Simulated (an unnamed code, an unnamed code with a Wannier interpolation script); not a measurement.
## From a coarse GW mesh to bands everywhere: SiC (Moissanite)

Aim: the G0W0 bands of SiC (Moissanite) along the symmetry lines, with the gap off the mesh.

Main program and level: unnamed code; LDA, Wannier functions and G0W0, plane waves, PAW.

**Experimental background.**

- Gap 3.33 eV: band gap at cryogenic temperature; bulk crystal (literature value) (quoted in “Silicon carbide diodes for neutron detection”, 2020, arxiv:2009.14696).

**1. The structure**

The structure is hexagonal, space group P6_3mc (No. 186). The conventional cell has a = 3.076 Å, b = 3.076 Å, c = 5.048 Å, α = 90.00°, β = 90.00°, γ = 120.00°. Si has 4 C at 1.87 to 1.94 Å nearest. Nearest to C lie 4 Si at 1.87 to 1.94 Å. Farther neighbours are not listed.

The cell and positions come from the Crystallography Open Database and are kept as given unless a step says otherwise.

**2. LDA bands**

The cheap functional maps the bands first; the places of the edges decide which points the dearer methods must see.

This step: DFT, LDA, plane waves, PAW; PAW set soft_1.

input.yaml reads:

```yaml
crystal:
  lattice:
    - [3.076, 0.0, 0.0]
    - [-1.538, 2.66389414, 0.0]
    - [0.0, 0.0, 5.048]
  atoms:
    - { symbol: Si, position: [0.33333333, 0.66666667, 0.0] }
    - { symbol: Si, position: [0.66666667, 0.33333333, 0.5] }
    - { symbol: C, position: [0.33333333, 0.66666667, 0.385] }
    - { symbol: C, position: [0.66666667, 0.33333333, 0.885] }
kpoints:
  mp_grid: { grid: [9, 9, 4] }
  band_path:
    path:
      - [[0.0, 0.0, 0.0], [0.5, 0.0, 0.0], [0.33333333, 0.33333333, 0.0], [0.0, 0.0, 0.0], [0.0, 0.0, 0.5], [0.5, 0.0, 0.5], [0.33333333, 0.33333333, 0.5], [0.0, 0.0, 0.5]]
      - [[0.5, 0.0, 0.5], [0.5, 0.0, 0.0]]
      - [[0.33333333, 0.33333333, 0.5], [0.33333333, 0.33333333, 0.0]]
    npoints: 10
hamiltonian:
  xc: lda
  pseudopotentials: { kind: paw, paw: { folder: soft_1 }, xc_functional: pbe }
scf:
  occupations: { method: fermi_dirac, width: 0.02 }
  n_extra_bands: 30
output:
  eigenvalues: true
  fatbands: true
  write_density: true
  write_potential: true
  elf: true
  volumetric_format: npy
```

Launch:

```sh
$ dft run input.yaml --threads 3 --pin off --max-ram 92160MiB --backend cuda --events-out ev --progress --plain --runs-dir out --devices 1 --max-vram 13GiB
```

Numbers of over 12 decimals in the logs are rounded to 6 here.

Output:

```text
scf.n_extra_bands = 30 over 8 filled bands (N_el = 16.0): the run solves 38 bands
GPUs: using 1 of 1 available (devices: 1).
Engine: dft, x86_64-unknown-linux-gnu
Pseudopotentials: kind: paw
Pseudopotential: Si, paw, valence charge 4, recommended cutoff 420 eV (normal), soft_1/Si.paw
Pseudopotential: C, paw, valence charge 4, recommended cutoff 420 eV (normal), soft_1/C.paw
Functional definition: SPW92
  exchange = slater_x
  correlation = pw_c
device memory: the entry about to start is reckoned to put 1.9 GiB on a device that reports 28.1 GiB free (of which the cap on the GPU budget leaves the run 13.0 GiB)
GPU FFT provider: cuFFT
GPU libraries: cuBLAS 13.8.2, cuFFT 12.4.0, cuSOLVER 12.3.4
Crystal: 4 atoms, lattice volume = 41.364 Å³
Basis set: ecut = 420 eV, 785 PW (Γ)
Bands: 38, of which v1, the nominal top of the filled ones, is band 8 counted from 1 (7 counted from 0)
Symmetry: 12 space group operations
Space group: P63mc (ITA 186), of the structure as read, at distance tolerance 3.5e-5 Å
k-points: 36 of 324 (time reversal used)
Non-local potential: Si, projectors of the file, l = 0: 2, l = 1: 2, l = 2: 1
Non-local potential: C, projectors of the file, l = 0: 2, l = 1: 2, l = 2: 1
PAW form: soft (Blöchl's): semilocal exchange-correlation on the pseudo side does not see the compensation charge
PAW frozen core: Si, regenerated for the run's functional, and the local potential with it (the file was generated under x = pbe(κ = 0.804, μ = 0.219515), c = pbe(β = 0.066725))
PAW frozen core: C, regenerated for the run's functional, and the local potential with it (the file was generated under x = pbe(κ = 0.804, μ = 0.219515), c = pbe(β = 0.066725))
PAW one-centre angular grid: Si, 110 points (default); XC on 64 Gauss nodes
PAW one-centre angular grid: C, 110 points (default); XC on 64 Gauss nodes
Initial density: superposition of atomic densities (chi_scale 0.1, normalization cell, long waves kept (reshape's long-wave potential 0.00 eV rms))
Initial wavefunctions: pseudopotential atomic-orbital guess
GPU buffer pool allocated for 20736 grid points (all kernels)
GPU transforms: local potential and band sums: pruned to the plane-wave sphere, on 24×24×36
Functional: x = slater, c = lda
SCF iter   1: F=—  HF=-1707.467671 eV  |F-HF|=—  |Δ(HF+E_count)|=         —  Δρ=1.38e-1  dr2=9.59e0  ethr=3.10e-3  ⟨swp⟩=5.3  Hψ=6521  notcnv=0  defer=548
preconditioner: auto → none  [insulator: Δε(μ)=4.371 eV  Ē_g=27.142 eV  σ=0.020 eV  W_gap=1.00  n_scr=2 (ndim 8)  ℏωp=23.1 eV  f_vac=0.000  D(μ)=0.00/eV (n_scr^D=0)  ε∞_Penn≈1.7]
SCF iter   2: F=—  HF=-1704.884908 eV  |F-HF|=—  |Δ(HF+E_count)|=    2.58e0  Δρ=5.75e-2  dr2=1.66e0  ethr=3.10e-3  ⟨swp⟩=2.6  Hψ=2003  notcnv=0  defer=847
SCF iter   3: F=—  HF=-1704.355837 eV  |F-HF|=—  |Δ(HF+E_count)|=   5.29e-1  Δρ=2.93e-3  dr2=1.71e-3  ethr=3.10e-3  ⟨swp⟩=2.2  Hψ=1084  notcnv=0  defer=844
SCF iter   4: F=—  HF=-1704.356059 eV  |F-HF|=—  |Δ(HF+E_count)|=   2.22e-4  Δρ=3.99e-4  dr2=2.58e-5  ethr=1.07e-5  ⟨swp⟩=2.7  Hψ=1878  notcnv=0  defer=842
SCF iter   5: F=—  HF=-1704.356026 eV  |F-HF|=—  |Δ(HF+E_count)|=   3.27e-5  Δρ=4.16e-5  dr2=3.99e-7  ethr=1.61e-7  ⟨swp⟩=2.2  Hψ=921  notcnv=0  defer=842
SCF iter   6: F=-1704.356026 eV  HF=-1704.356026 eV  |F-HF|=3.23e-9  |Δ(HF+E_count)|=   2.75e-8  Δρ=5.54e-6  dr2=7.77e-9  ethr=6.25e-10  ⟨swp⟩=10.8  Hψ=10262  notcnv=0
SCF 1 converged in 6 iterations: F = -1704.356026 eV  dr2 = 7.77e-9
[...]
device memory: the entry about to start is reckoned to put 2.4 GiB on a device that reports 28.1 GiB free (of which the cap on the GPU budget leaves the run 13.0 GiB)
NSCF: frozen V_eff on 93 k-points, pencils in batches of 32, up to order 168
SCF converged after 6 iterations
Free energy (F): -1704.356026 eV
Harris-Foulkes:  -1704.356026 eV  (|F-HF|=3.23e-9)
Internal energy: -1704.356026 eV  (E = F + TS)
E sigma→0 (E₀):  -1704.356026 eV
Fermi energy:    10.643022 eV
--- Per-component energies (eV) ---
  E_band       = 54.134851
  E_kinetic    = 266.799090
  E_local      = -196.416974  (includes V_loc(G=0)·N_el)
  E_nonlocal   = 94.332510
  E_hartree    = 64.129441
  E_xc         = -209.812949
  E_vxc        = -217.485205  (∫ρ·V_xc dr)
  E_paw        = -1155.110682  (= ΣΔE_a)
  E_vpaw       = -21.353932  (= ΣTr[D̂ρ^β])
  E_aug_tail   = 0.000096  (compensation charges beyond the density's cutoff)
  E_ewald      = -568.570884
  E_core_change = 0.294327  (= ΣΔE_core)
  E_smearing   = -0.000000  (= −TS)
  E_closure    = -0.000000  (closes the sum)
  Σ components = -1704.356026   (vs F -1704.356026, Δ=0.00e0)
--- Band table (eV; the first three rows and the last of 36) ---
  k-point 0: bands = [... 4 lower, 7.9899, 9.2700, 9.2700, 9.5435, 14.1211, 15.5586, 15.9469, 15.9469, ... 26 higher]
  k-point 1: bands = [... 4 lower, 8.1540, 8.1540, 9.0557, 9.0557, 14.3959, 16.0697, 16.0697, 16.3034, ... 26 higher]
  k-point 2: bands = [... 4 lower, 8.5798, 8.5798, 8.5798, 8.5798, 15.1862, 15.1862, 16.6182, 16.6182, ... 26 higher]
  k-point 35: bands = [... 4 lower, 3.6564, 3.6564, 7.7894, 7.7894, 14.3048, 14.3048, 15.3992, 15.3992, ... 26 higher]
```

Wall time 12 s (1 × NVIDIA H100 80GB HBM3 (shared by 6 runs) with 3 threads of AMD EPYC 7R13 (Zen 3), shared host); peak memory 0.89 GiB.

The column dr2 measures how far the density is from self-consistency, as an energy; F and HF (Harris–Foulkes) agree once it is small.

This step gave:

* filled bands: 8
* gap: 2.213 eV
* valence top at: Γ
* conduction bottom at: K
* least direct gap: 3.988 eV

The gap is indirect, with the least direct gap 1.78 eV higher.

Electronic bands along the path, in eV, zero at the top of the highest nominally filled band; v1 is the highest filled band, c1 the lowest empty one:

```
    point     v4     v3     v2     v1    c1    c2    c3    c4
        Γ  -1.55  -0.27  -0.27   0.00  4.58  6.02  6.40  6.40
  halfway  -3.19  -2.75  -0.93  -0.90  3.79  5.64  6.93  7.61
        M  -5.44  -3.55  -3.29  -1.49  2.50  4.13  6.66  7.13
  halfway  -5.50  -4.80  -3.36  -2.83  3.16  4.86  7.41  8.20
        K  -6.48  -4.13  -4.05  -4.05  2.21  7.85  8.54  8.54
  halfway  -4.34  -3.06  -1.73  -1.17  5.00  5.54  6.71  6.86
        Γ  -1.55  -0.27  -0.27   0.00  4.58  6.02  6.40  6.40
  halfway  -1.39  -1.39  -0.49  -0.49  4.85  6.53  6.53  6.76
        A  -0.96  -0.96  -0.96  -0.96  5.64  5.64  7.07  7.07
  halfway  -3.08  -3.08  -1.96  -1.96  4.27  4.27  7.03  7.03
        L  -2.69  -2.69  -2.34  -2.34  3.10  3.10  4.90  4.90
  halfway  -4.47  -4.47  -1.95  -1.95  4.06  4.06  6.01  6.01
        H  -5.89  -5.89  -1.75  -1.75  4.76  4.76  5.86  5.86
  halfway  -3.20  -3.20  -2.65  -2.65  4.94  4.94  7.24  7.24
        A  -0.96  -0.96  -0.96  -0.96  5.64  5.64  7.07  7.07
jump to L  -2.69  -2.69  -2.34  -2.34  3.10  3.10  4.90  4.90
  halfway  -4.17  -3.32  -2.35  -1.90  2.83  3.12  6.31  6.74
        M  -5.44  -3.55  -3.29  -1.49  2.50  4.13  6.66  7.13
jump to H  -5.89  -5.89  -1.75  -1.75  4.76  4.76  5.86  5.86
  halfway  -6.69  -4.78  -2.85  -2.85  3.40  6.27  6.27  7.55
        K  -6.48  -4.13  -4.05  -4.05  2.21  7.85  8.54  8.54
```

Electrostatic potential energy in the ac plane at fractional y = 0.333, with atoms of Si and C within 0.2 Å of it. With pseudopotentials it is smooth inside the atoms' cores, unlike the true potential.

Ten even steps from '_' (-37 eV) to '@' (12 eV):
```
%%########%%%%%%++::____..==##%%
%%%%%%##%%%%%%##--________::**%%
@@%%%%%%%%%%%%##::________..++%%
@@@@@@@@@@@@@@##--________::**%%
@@@@@@@@@@@@@@%%**::____..==%%@@
@@@@@@@@@@@@@@@@%%**====++##@@@@
@@@@@@@@@@@@@@@@@@%%%%##%%%%@@@@
@@@@@@@@@@@@@@@@%%%%%%%%%%%%@@@@
@@@@@@@@@@@@@@%%##**++++++##%%@@
@@@@@@@@@@@@%%##==::::..::==**%%
%%@@@@@@@@@@%%++::..::--::..==##
%%@@@@@@@@%%##--..--**##==..::**
%%@@@@@@@@%%##--..==%%@@++::::**
%%@@@@@@@@%%##==..--**##==::--**
%%@@@@@@@@%%%%++::..::::::::==##
@@@@@@@@@@@@%%##==::....::==**%%
@@@@@@@@@@@@@@%%##**====++##%%@@
@@@@@@@@@@@@@@@@%%%%%%##%%%%@@@@
@@@@@@@@@@@@@@@@@@@@@@@@@@@@@@@@
@@@@@@@@@@@@@@@@@@@@@@@@@@@@@@@@
@@@@@@@@@@@@@@@@@@@@@@@@@@@@@@@@
@@@@@@@@@@@@@@@@@@@@@@@@@@@@@@@@
@@%%%%%%%%@@@@@@@@@@@@@@@@@@@@@@
%%%%####%%%%@@@@@@@@@@@@@@@@@@@@
%%########%%%%@@@@%%%%%%%%@@@@@@
%%##****##%%%%%%%%**====++##%%%%
```
Columns run along a (3.1 Å; values clipped at the 3rd and 97th percentile), rows up along c (5.0 Å). Atoms in or near the plane, at fractional coordinates: Si at (0.67, 0.50), C at (0.67, 0.88).

Valence density in the ac plane at fractional y = 0.333, with atoms of Si and C within 0.2 Å of it. It is the smooth field of the valence electrons, not physical close to the nuclei.

Values in e/Å³, 22 rows by 16 columns, each cell a mean:
```
0.5 0.4 0.3 0.3 0.4 0.5 0.6 0.9 1.2 1.5 1.6 1.6 1.6 1.3 1.0 0.7
0.5 0.4 0.3 0.3 0.4 0.5 0.7 1.0 1.4 1.7 1.7 1.7 1.8 1.6 1.1 0.8
0.5 0.3 0.3 0.3 0.3 0.4 0.6 0.9 1.4 1.7 1.7 1.6 1.7 1.5 1.1 0.7
0.4 0.2 0.2 0.2 0.2 0.3 0.5 0.7 1.1 1.5 1.7 1.7 1.6 1.3 0.9 0.5
0.3 0.2 0.1 0.1 0.2 0.2 0.3 0.5 0.8 1.2 1.4 1.4 1.2 0.9 0.6 0.4
0.2 0.1 0.1 0.1 0.1 0.2 0.3 0.4 0.6 0.8 1.0 1.0 0.9 0.7 0.5 0.3
0.2 0.1 0.1 0.1 0.1 0.2 0.2 0.3 0.5 0.6 0.7 0.7 0.7 0.5 0.4 0.3
0.2 0.1 0.1 0.1 0.1 0.2 0.2 0.3 0.4 0.5 0.6 0.6 0.5 0.4 0.3 0.3
0.2 0.2 0.2 0.2 0.2 0.2 0.3 0.3 0.3 0.3 0.4 0.4 0.3 0.3 0.3 0.3
0.3 0.3 0.3 0.3 0.3 0.3 0.3 0.3 0.3 0.2 0.2 0.2 0.2 0.3 0.3 0.4
0.4 0.4 0.4 0.4 0.4 0.4 0.5 0.4 0.3 0.2 0.1 0.1 0.2 0.3 0.4 0.4
0.5 0.5 0.5 0.5 0.5 0.5 0.5 0.5 0.4 0.3 0.2 0.2 0.2 0.3 0.5 0.5
0.5 0.5 0.5 0.5 0.5 0.5 0.5 0.5 0.4 0.3 0.2 0.2 0.3 0.4 0.5 0.5
0.5 0.5 0.5 0.5 0.5 0.5 0.5 0.4 0.4 0.3 0.3 0.3 0.3 0.4 0.4 0.4
0.4 0.4 0.4 0.4 0.4 0.4 0.3 0.3 0.3 0.3 0.2 0.2 0.3 0.3 0.3 0.3
0.3 0.3 0.3 0.3 0.3 0.3 0.2 0.2 0.2 0.2 0.2 0.2 0.2 0.2 0.2 0.2
0.2 0.2 0.2 0.2 0.2 0.2 0.2 0.2 0.1 0.1 0.1 0.1 0.1 0.1 0.1 0.2
0.2 0.2 0.2 0.2 0.2 0.2 0.2 0.1 0.1 0.1 0.1 0.1 0.1 0.1 0.1 0.2
0.2 0.2 0.2 0.2 0.2 0.2 0.2 0.2 0.2 0.2 0.2 0.2 0.2 0.2 0.2 0.2
0.2 0.2 0.2 0.2 0.2 0.2 0.2 0.3 0.3 0.3 0.3 0.3 0.3 0.3 0.3 0.2
0.3 0.3 0.2 0.2 0.3 0.3 0.4 0.4 0.5 0.5 0.6 0.6 0.5 0.5 0.4 0.4
0.4 0.3 0.3 0.3 0.3 0.4 0.5 0.6 0.8 0.9 1.0 1.0 1.0 0.8 0.7 0.5
```
Columns run along a (3.1 Å), rows up along c (5.0 Å). Atoms in or near the plane, at fractional coordinates: Si at (0.67, 0.50), C at (0.67, 0.88).

**3. Wannier functions (C:2s C:2p Si:3s Si:3p) on 9×9×4**

Localised functions give a small Hamiltonian that interpolates between mesh points at no cost.

This step: maximally localised Wannier functions, LDA, plane waves, PAW; PAW set soft_1.

input.yaml, the sections that differ from step 2:

```yaml
kpoints:
  mp_grid: { grid: [9, 9, 4] }
scf:
  occupations: { method: fixed }
  n_extra_bands: 30
output:
  wannier:
    kmesh: [9, 9, 4]
    projections:
      - { species: C, l: s, shell: 2 }
      - { species: C, l: p, shell: 2 }
      - { species: Si, l: s, shell: 3 }
      - { species: Si, l: p, shell: 3 }
    minimise: true
    write_hr: true
    seedname: w
    conv_tol: 1.0e-06
    max_iter: 20000
    stability_check: false
    disentanglement:
      window: [-6.25, 23.58]
      frozen_window: [-6.25, 14.76]
      conv_tol: 1.0e-08
# crystal, hamiltonian: as in step 2
```

Output:

```text
[...]
GPUs: using 1 of 1 available (devices: 1).
[...]
GPU FFT provider: cuFFT
GPU libraries: cuBLAS 13.8.2, cuFFT 12.4.0, cuSOLVER 12.3.4
Crystal: 4 atoms, lattice volume = 41.364 Å³
Basis set: ecut = 420 eV, 785 PW (Γ)
Bands: 38, of which v1, the nominal top of the filled ones, is band 8 counted from 1 (7 counted from 0)
Symmetry: 12 space group operations
[...]
k-points: 36 of 324 (time reversal used)
[...]
GPU buffer pool allocated for 20736 grid points (all kernels)
[...]
SCF iter   1: F=—  HF=-1707.467648 eV  |F-HF|=—  |Δ(HF+E_count)|=         —  Δρ=1.38e-1  dr2=9.60e0  ethr=3.10e-3  ⟨swp⟩=4.3  Hψ=5218  notcnv=0  defer=877
[...]
SCF iter   7: F=-1704.356026 eV  HF=-1704.356026 eV  |F-HF|=2.61e-9  |Δ(HF+E_count)|=   8.97e-8  Δρ=6.55e-6  dr2=7.77e-9  ethr=6.25e-10  ⟨swp⟩=2.0  Hψ=1800  notcnv=0
SCF 1 converged in 7 iterations: F = -1704.356026 eV  dr2 = 7.77e-9
[...]
NSCF: frozen V_eff on 36 k-points
the band table was solved once the SCF had ended and its energy, with any forces and stress, was formed, with the checks that follow a solve (5215 applications of the Hamiltonian). They found nothing against the state; the energy, forces and stress were not computed again (output.eigenvalues in the input reference)
[...]
NSCF: frozen V_eff on 40 k-points, pencils in batches of 32, up to order 152
the Wannier pass solved 40 of the 324 points of its mesh, and has the states at the others by symmetry: states obtained by the crystal's operations at points that were solved too leave a residual of 2.29e-13 eV (read by the count's bands and the next), within 6.67e-6 eV
SCF converged after 7 iterations
Free energy (F): -1704.356026 eV
[...]
Internal energy: -1704.356026 eV  (E = F + TS)
E sigma→0 (E₀):  -1704.356026 eV
Fermi energy:    9.543427 eV
[...]
--- Band table (eV; the first three rows and the last of 36) ---
  k-point 0: bands = [... 4 lower, 7.9899, 9.2700, 9.2700, 9.5434, 14.1211, 15.5586, 15.9468, 15.9468, ... 26 higher]
  k-point 1: bands = [... 4 lower, 8.1540, 8.1540, 9.0557, 9.0557, 14.3959, 16.0696, 16.0696, 16.3034, ... 26 higher]
  k-point 2: bands = [... 4 lower, 8.5797, 8.5797, 8.5797, 8.5797, 15.1862, 15.1862, 16.6182, 16.6182, ... 26 higher]
  k-point 35: bands = [... 4 lower, 3.6563, 3.6563, 7.7894, 7.7894, 14.3048, 14.3048, 15.3992, 15.3992, ... 26 higher]
Wannier search: line search 1 of at most 20000: gauge-dependent spread (as the search counts it) 11.6512278 Å², largest recent change 1.7e0 Å² against conv_tol 1.0e-6 Å², 0 stops escaped
[...]
```

It took 17 s on 1 × NVIDIA H100 80GB HBM3 (shared by 6 runs) with 3 threads; peak memory 0.94 GiB; 19 s of CPU time.

This step gave:

- gauge-invariant spread: 18.57 Å²
- diagonal spread: 0.1132 Å²
- off-diagonal spread: 2.949 Å²
- total spread: 21.63 Å²
- least projectability: 0.4999
- localisation steps: 1050
- disentanglement steps: 106
- r.m.s. interpolation error: 0.009542 eV
- r.m.s. error near the gap: 0.01661 eV

Near the gap the model misses directly solved bands by 16.6 meV r.m.s. and by 123 meV at most in the window tested. This tests the starting bands, not the corrections carried with them.

Wannier functions, by row:

```
function   x (Å)  y (Å)   z (Å)  spread (Å²)  nearest atom  distance (Å)
       1    0.36   1.56   2.099         1.04            C3         0.448
       2   1.178  1.104   4.623         1.04            C4         0.448
       3       0  1.776   1.521        1.093            C3         0.422
       4  -0.367  1.572   2.098         1.04            C3         0.448
       5   0.007  2.196   2.098         1.04            C3         0.448
       6   1.538  0.888   4.045        1.093            C4         0.422
       7   1.906  1.091   4.622         1.04            C4         0.448
       8   1.531  0.468   4.622         1.04            C4         0.448
       9  -0.684  2.171   0.327        1.661           Si1         0.855
      10   2.222  0.493   2.851        1.661           Si2         0.855
      11       0  1.776  -0.935        1.618           Si1         0.935
      12   0.684  2.171   0.327        1.661           Si1         0.855
      13       0  0.986   0.327        1.661           Si1         0.855
      14   1.538  0.888   1.589        1.618           Si2         0.935
      15   0.854  0.493   2.851        1.661           Si2         0.855
      16   1.538  1.678   2.851        1.661           Si2         0.855
```

Frozen up to 5.21 eV; above it the model need not follow the bands. Electronic bands along the path, in eV, zero at the valence-band top; v1 is the highest filled band, c1 the lowest empty one:

```
    point     v4     v3     v2     v1    c1    c2    c3    c4
        Γ  -1.55  -0.27  -0.27   0.00  4.58  6.03  6.41  6.41
  halfway  -3.19  -2.75  -0.93  -0.90  3.79  5.67  6.95  7.76
        M  -5.44  -3.55  -3.29  -1.49  2.49  4.12  7.07  7.54
  halfway  -5.50  -4.80  -3.36  -2.82  3.15  4.88  7.52  8.54
        K  -6.48  -4.13  -4.05  -4.05  2.21  7.85  8.54  8.54
  halfway  -4.34  -3.06  -1.73  -1.17  5.00  5.57  6.75  6.93
        Γ  -1.55  -0.27  -0.27   0.00  4.58  6.03  6.41  6.41
  halfway  -1.39  -1.39  -0.49  -0.49  4.85  6.54  6.54  6.78
        A  -0.96  -0.96  -0.96  -0.96  5.64  5.64  7.07  7.07
  halfway  -3.08  -3.08  -1.96  -1.96  4.27  4.27  7.24  7.24
        L  -2.70  -2.70  -2.34  -2.34  3.09  3.09  4.80  4.80
  halfway  -4.47  -4.47  -1.95  -1.95  4.07  4.07  6.12  6.12
        H  -5.89  -5.89  -1.75  -1.75  4.76  4.76  5.86  5.86
  halfway  -3.19  -3.19  -2.65  -2.65  4.95  4.95  7.34  7.34
        A  -0.96  -0.96  -0.96  -0.96  5.64  5.64  7.07  7.07
jump to L  -2.70  -2.70  -2.34  -2.34  3.09  3.09  4.80  4.80
  halfway  -4.17  -3.32  -2.35  -1.90  2.85  3.12  6.73  7.26
        M  -5.44  -3.55  -3.29  -1.49  2.49  4.12  7.07  7.54
jump to H  -5.89  -5.89  -1.75  -1.75  4.76  4.76  5.86  5.86
  halfway  -6.69  -4.78  -2.85  -2.85  3.40  6.27  6.27  7.69
        K  -6.48  -4.13  -4.05  -4.05  2.21  7.85  8.54  8.54
```

The same for Kohn-Sham, solved directly:

```
point     v4     v3     v2     v1    c1    c2    c3    c4
    Γ  -1.55  -0.27  -0.27   0.00  4.58  6.02  6.40  6.40
    M  -5.44  -3.55  -3.29  -1.49  2.50  4.13  6.66  7.13
    K  -6.48  -4.13  -4.05  -4.05  2.21  7.85  8.54  8.54
    Γ  -1.55  -0.27  -0.27   0.00  4.58  6.02  6.40  6.40
    A  -0.96  -0.96  -0.96  -0.96  5.64  5.64  7.07  7.07
    L  -2.69  -2.69  -2.34  -2.34  3.10  3.10  4.90  4.90
    H  -5.89  -5.89  -1.75  -1.75  4.76  4.76  5.86  5.86
    A  -0.96  -0.96  -0.96  -0.96  5.64  5.64  7.07  7.07
    L  -2.69  -2.69  -2.34  -2.34  3.10  3.10  4.90  4.90
    M  -5.44  -3.55  -3.29  -1.49  2.50  4.13  6.66  7.13
    H  -5.89  -5.89  -1.75  -1.75  4.76  4.76  5.86  5.86
    K  -6.48  -4.13  -4.05  -4.05  2.21  7.85  8.54  8.54
```

[end of part 1 of 2]

[Paths, hosts, dates, memory and timing lines, banners, echoed tables and standing remarks are left out of the program output.]

[Logs are printed without paths, hosts, clocks, repeated set-up lines and the standing remarks that a program may print on its own settings, such as how far it seeks lower states.]

[Runs of the session that timed out or met a known fault of the program may be left out.]

[Hosts, paths, dates, database ids (printed as entryN), source tags and the programs' standing remarks are cut or masked in the printed files.]
